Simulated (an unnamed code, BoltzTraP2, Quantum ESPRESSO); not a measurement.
# Quantum ESPRESSO and the unnamed code on the carriers of LaN, part 2 of 5

Aim: do two plane-wave programs agree on the gap, masses and deformation potentials of LaN?

Quantum ESPRESSO 7.5 and the unnamed code; DFT LDA, scalar-relativistic, plane waves, GBRV ultrasoft pseudopotentials (the session's first sound run).

So far. Step 2 (Ground state, Quantum ESPRESSO): At this level the gap is 1.18 eV on the k-mesh of the self-consistent run, which can miss the band edges.

**3. Bands over the whole zone, Quantum ESPRESSO**

A mesh of 14×14×16 points at fixed density shows where the extrema lie and feeds the interpolation.

nscf.in

```
&control
  verbosity = 'high'
   calculation = 'nscf'
   prefix = 'x'
   outdir = './tmp'
   pseudo_dir = './pseudo'
/
&system
  nbnd = 26
   ibrav = 0
   nat = 4
   ntyp = 2
   ecutwfc = 45.0
   ecutrho = 270.0
   occupations = 'fixed'
/
&electrons
  diago_full_acc = .true.
  diago_thr_init = 1.0d-9
   conv_thr = 1.0d-12
   mixing_beta = 0.7
   electron_maxstep = 100
/
ATOMIC_SPECIES
 La    138.9055  La.upf
 N      14.0070  N.upf
CELL_PARAMETERS angstrom
     4.359285046    0.000000000    0.000000000
     0.000000000    4.359285046    0.000000000
     0.000000000    0.000000000    3.550002041
ATOMIC_POSITIONS crystal
 La     0.500000000   0.000000000   0.284665445
 La     0.000000000   0.500000000   0.715334555
 N      0.500000000   0.500000000   0.000000000
 N      0.000000000   0.000000000   0.000000000
K_POINTS automatic
 14 14 16 0 0 0
```

The run is started by

```console
> OMP_NUM_THREADS=1 mpirun -n 4 pw.x -nk 4 -in nscf.in > nscf.out
```

What it wrote:

```text
[banner, memory and clock lines left out]
Program PWSCF v.7.5

     Atomic positions and unit cell read from directory:
     ./tmp/x.save/

     Message from routine setup:
     using ibrav=0 with symmetry is DISCOURAGED, use correct ibrav instead

     G-vector sticks info

     bravais-lattice index     =            0
     lattice parameter (alat)  =       8.2379  a.u.
     unit-cell volume          =     455.2561 (a.u.)^3
     number of atoms/cell      =            4
     number of atomic types    =            2
     number of electrons       =        32.00
     number of Kohn-Sham states=           26
     kinetic-energy cutoff     =      45.0000  Ry
     charge density cutoff     =     270.0000  Ry
     Exchange-correlation= SLA  PZ   NOGX NOGC
                           (   1   1   0   0   0   0   0)

     celldm(1)=   8.237855  celldm(2)=   0.000000  celldm(3)=   0.000000
     celldm(4)=   0.000000  celldm(5)=   0.000000  celldm(6)=   0.000000

     crystal axes: (cart. coord. in units of alat)
               a(1) = (   1.000000   0.000000   0.000000 )
               a(2) = (   0.000000   1.000000   0.000000 )
               a(3) = (   0.000000   0.000000   0.814354 )

     reciprocal axes: (cart. coord. in units 2 pi/alat)
               b(1) = (  1.000000  0.000000  0.000000 )
               b(2) = (  0.000000  1.000000  0.000000 )
               b(3) = (  0.000000  0.000000  1.227967 )

     PseudoPot. # 1 for La read from file:
     ./pseudo/La.upf
     Pseudo is Ultrasoft + core correction, Zval = 11.0
     Using radial grid of  995 points,  8 beta functions with:
                l(1) =   0
                l(2) =   0
                l(3) =   1
                l(4) =   1
                l(5) =   2
                l(6) =   2
                l(7) =   3
                l(8) =   3
     Q(r) pseudized with  8 coefficients,  rinner =    1.700   1.700   1.700
                                                       1.700   1.700   1.700
                                                       1.700

     PseudoPot. # 2 for N  read from file:
     ./pseudo/N.upf
     Pseudo is Ultrasoft + core correction, Zval =  5.0
     Using radial grid of  729 points,  4 beta functions with:
                l(1) =   0
                l(2) =   0
                l(3) =   1
                l(4) =   1
     Q(r) pseudized with  8 coefficients,  rinner =    0.900   0.900   0.900

     atomic species   valence    mass     pseudopotential
     La               11.00   138.90550     La( 1.00)
     N                 5.00    14.00700     N ( 1.00)

     16 Sym. Ops., with inversion, found ( 8 have fractional translation)

   Cartesian axes

     site n.     atom                  positions (alat units)
         1        La     tau(   1) = (   0.5000000   0.0000000   0.2318185  )
         2        La     tau(   2) = (   0.0000000   0.5000000   0.5825357  )
         3        N      tau(   3) = (   0.5000000   0.5000000   0.0000000  )
         4        N      tau(   4) = (   0.0000000   0.0000000   0.0000000  )

   Crystallographic axes

     site n.     atom                  positions (cryst. coord.)
         1        La     tau(   1) = (  0.5000000  0.0000000  0.2846654  )
         2        La     tau(   2) = (  0.0000000  0.5000000  0.7153346  )
         3        N      tau(   3) = (  0.5000000  0.5000000  0.0000000  )
         4        N      tau(   4) = (  0.0000000  0.0000000  0.0000000  )

     number of k points=   324
                       cart. coord. in units 2pi/alat
        k(    1) = (   0.0000000   0.0000000   0.0000000), wk =   0.0006378
        k(    2) = (   0.0000000   0.0000000   0.0767479), wk =   0.0012755
        k(    3) = (   0.0000000   0.0000000   0.1534959), wk =   0.0012755
        k(    4) = (   0.0000000   0.0000000   0.2302438), wk =   0.0012755
        k(    5) = (   0.0000000   0.0000000   0.3069917), wk =   0.0012755
        k(    6) = (   0.0000000   0.0000000   0.3837397), wk =   0.0012755
        [...]

                       cryst. coord.
        k(    1) = (   0.0000000   0.0000000   0.0000000), wk =   0.0006378
        k(    2) = (   0.0000000   0.0000000   0.0625000), wk =   0.0012755
        k(    3) = (   0.0000000   0.0000000   0.1250000), wk =   0.0012755
        k(    4) = (   0.0000000   0.0000000   0.1875000), wk =   0.0012755
        k(    5) = (   0.0000000   0.0000000   0.2500000), wk =   0.0012755
        k(    6) = (   0.0000000   0.0000000   0.3125000), wk =   0.0012755
        [...]

     Dense  grid:    34155 G-vectors     FFT dimensions: (  48,  48,  36)

     Smooth grid:    18601 G-vectors     FFT dimensions: (  36,  36,  30)

     Check: negative core charge=   -0.000002

     The potential is recalculated from file :
     ./tmp/x.save/charge-density

     negative rho (up, down):  1.027E-01 0.000E+00
     Starting wfcs are   48 randomized atomic wfcs

     Band Structure Calculation
     Davidson diagonalization with overlap

     Computing kpt #:     1  of    81 on this pool

     Computing kpt #:     2  of    81 on this pool

     Computing kpt #:     3  of    81 on this pool

     Computing kpt #:     4  of    81 on this pool

     Computing kpt #:     5  of    81 on this pool

     Computing kpt #:     6  of    81 on this pool

     Computing kpt #:     7  of    81 on this pool

     Computing kpt #:     8  of    81 on this pool

     Computing kpt #:     9  of    81 on this pool

     Computing kpt #:    10  of    81 on this pool

     Computing kpt #:    11  of    81 on this pool

     Computing kpt #:    12  of    81 on this pool

     Computing kpt #:    13  of    81 on this pool
     c_bands:  1 eigenvalues not converged

     Computing kpt #:    14  of    81 on this pool
     c_bands:  1 eigenvalues not converged

     Computing kpt #:    15  of    81 on this pool
     c_bands:  1 eigenvalues not converged

     Computing kpt #:    16  of    81 on this pool

[...]
c_bands:  1 eigenvalues not converged

[...]
c_bands:  1 eigenvalues not converged

[...]
c_bands:  1 eigenvalues not converged

[...]
c_bands:  1 eigenvalues not converged

[...]
c_bands:  1 eigenvalues not converged

[...]
c_bands:  1 eigenvalues not converged

[...]
c_bands:  1 eigenvalues not converged

[...]
c_bands:  1 eigenvalues not converged

[...]
c_bands:  1 eigenvalues not converged

[...]
c_bands:  1 eigenvalues not converged

[...]
c_bands:  1 eigenvalues not converged

[...]
c_bands:  1 eigenvalues not converged

[...]
c_bands:  1 eigenvalues not converged

[...]
c_bands:  2 eigenvalues not converged

[...]
c_bands:  1 eigenvalues not converged

[...]
c_bands:  1 eigenvalues not converged

[...]
c_bands:  1 eigenvalues not converged

[...]
c_bands:  1 eigenvalues not converged

[...]
c_bands:  1 eigenvalues not converged

[...]
c_bands:  1 eigenvalues not converged

[...]
Computing kpt #:    74  of    81 on this pool

     Computing kpt #:    75  of    81 on this pool

     Computing kpt #:    76  of    81 on this pool

     Computing kpt #:    77  of    81 on this pool

     Computing kpt #:    78  of    81 on this pool

     Computing kpt #:    79  of    81 on this pool

     Computing kpt #:    80  of    81 on this pool
     c_bands:  1 eigenvalues not converged

     Computing kpt #:    81  of    81 on this pool

     ethr =  1.00E-09,  avg # of iterations = 72.3

     End of band structure calculation

          k = 0.0000 0.0000 0.0000 (  2303 PWs)   bands (ev):

   -18.1688 -17.5877  -2.5529  -2.5529  -2.0334  -0.9432  -0.9432  -0.7334
     1.0012   1.9224  10.1705  12.0534  12.0534  12.1285  13.0498  13.0498
    14.4836  15.5998  15.8353  16.3885  16.8034  16.8034  16.9837  17.1036
    17.1077  17.1077

          k = 0.0000 0.0000 0.0767 (  2311 PWs)   bands (ev):

   -18.1592 -17.5879  -2.5344  -2.5344  -2.0896  -0.9520  -0.9520  -0.8057
     1.0130   1.9772  10.2160  11.9776  11.9776  11.9902  13.0177  13.0177
    14.5119  15.6887  15.9573  16.2325  16.8306  16.8306  17.0880  17.1250
    17.1250  17.2205

          k = 0.0000 0.0000 0.1535 (  2327 PWs)   bands (ev):

   -18.1312 -17.5892  -2.4799  -2.4799  -2.2442  -1.0002  -0.9789  -0.9789
     1.0467   2.1210  10.3232  11.6404  11.7844  11.7844  12.9092  12.9092
    14.5956  15.7616  16.2505  16.2893  16.9076  16.9076  17.0415  17.1739
    17.1739  17.5867

          k = 0.0000 0.0000 0.2302 (  2334 PWs)   bands (ev):

   -18.0871 -17.5930  -2.4616  -2.3922  -2.3922  -1.2676  -1.0255  -1.0255
     1.0983   2.3119  10.4208  11.1969  11.5400  11.5400  12.7175  12.7175
    14.7312  15.7707  16.5817  16.7125  16.9648  17.0190  17.0190  17.2477
    17.2477  17.7541

     [... levels at further points cut ...]
          k =-0.5000-0.5000-0.6140 (  2328 PWs)   bands (ev):

   -17.7088 -17.7088  -2.7898  -2.7898  -2.4379  -2.4379  -2.1449  -2.1449
     3.6872   3.6872  11.6978  11.6978  12.0206  12.0206  12.0973  12.0973
    16.1624  16.1624  16.2831  16.2831  16.9884  16.9884  17.2041  17.2041
    17.6096  17.6096

     highest occupied, lowest unoccupied level (ev):    13.3108   14.4836

     XML data file, pseudopotentials, collected wavefunctions
```

This step gave:

* gap on the band mesh: 1.173 eV

(Continued in part 3 of 5.)

[Launcher and loader lines and one remark on files are left out of these logs.]

[Logs are printed without paths, hosts, clocks, repeated set-up lines and the standing remarks that a program may print on its own settings, such as how far it seeks lower states.]

[Hosts, paths, dates, database ids (printed as entryN), source tags and the programs' standing remarks are cut or masked in the printed files.]
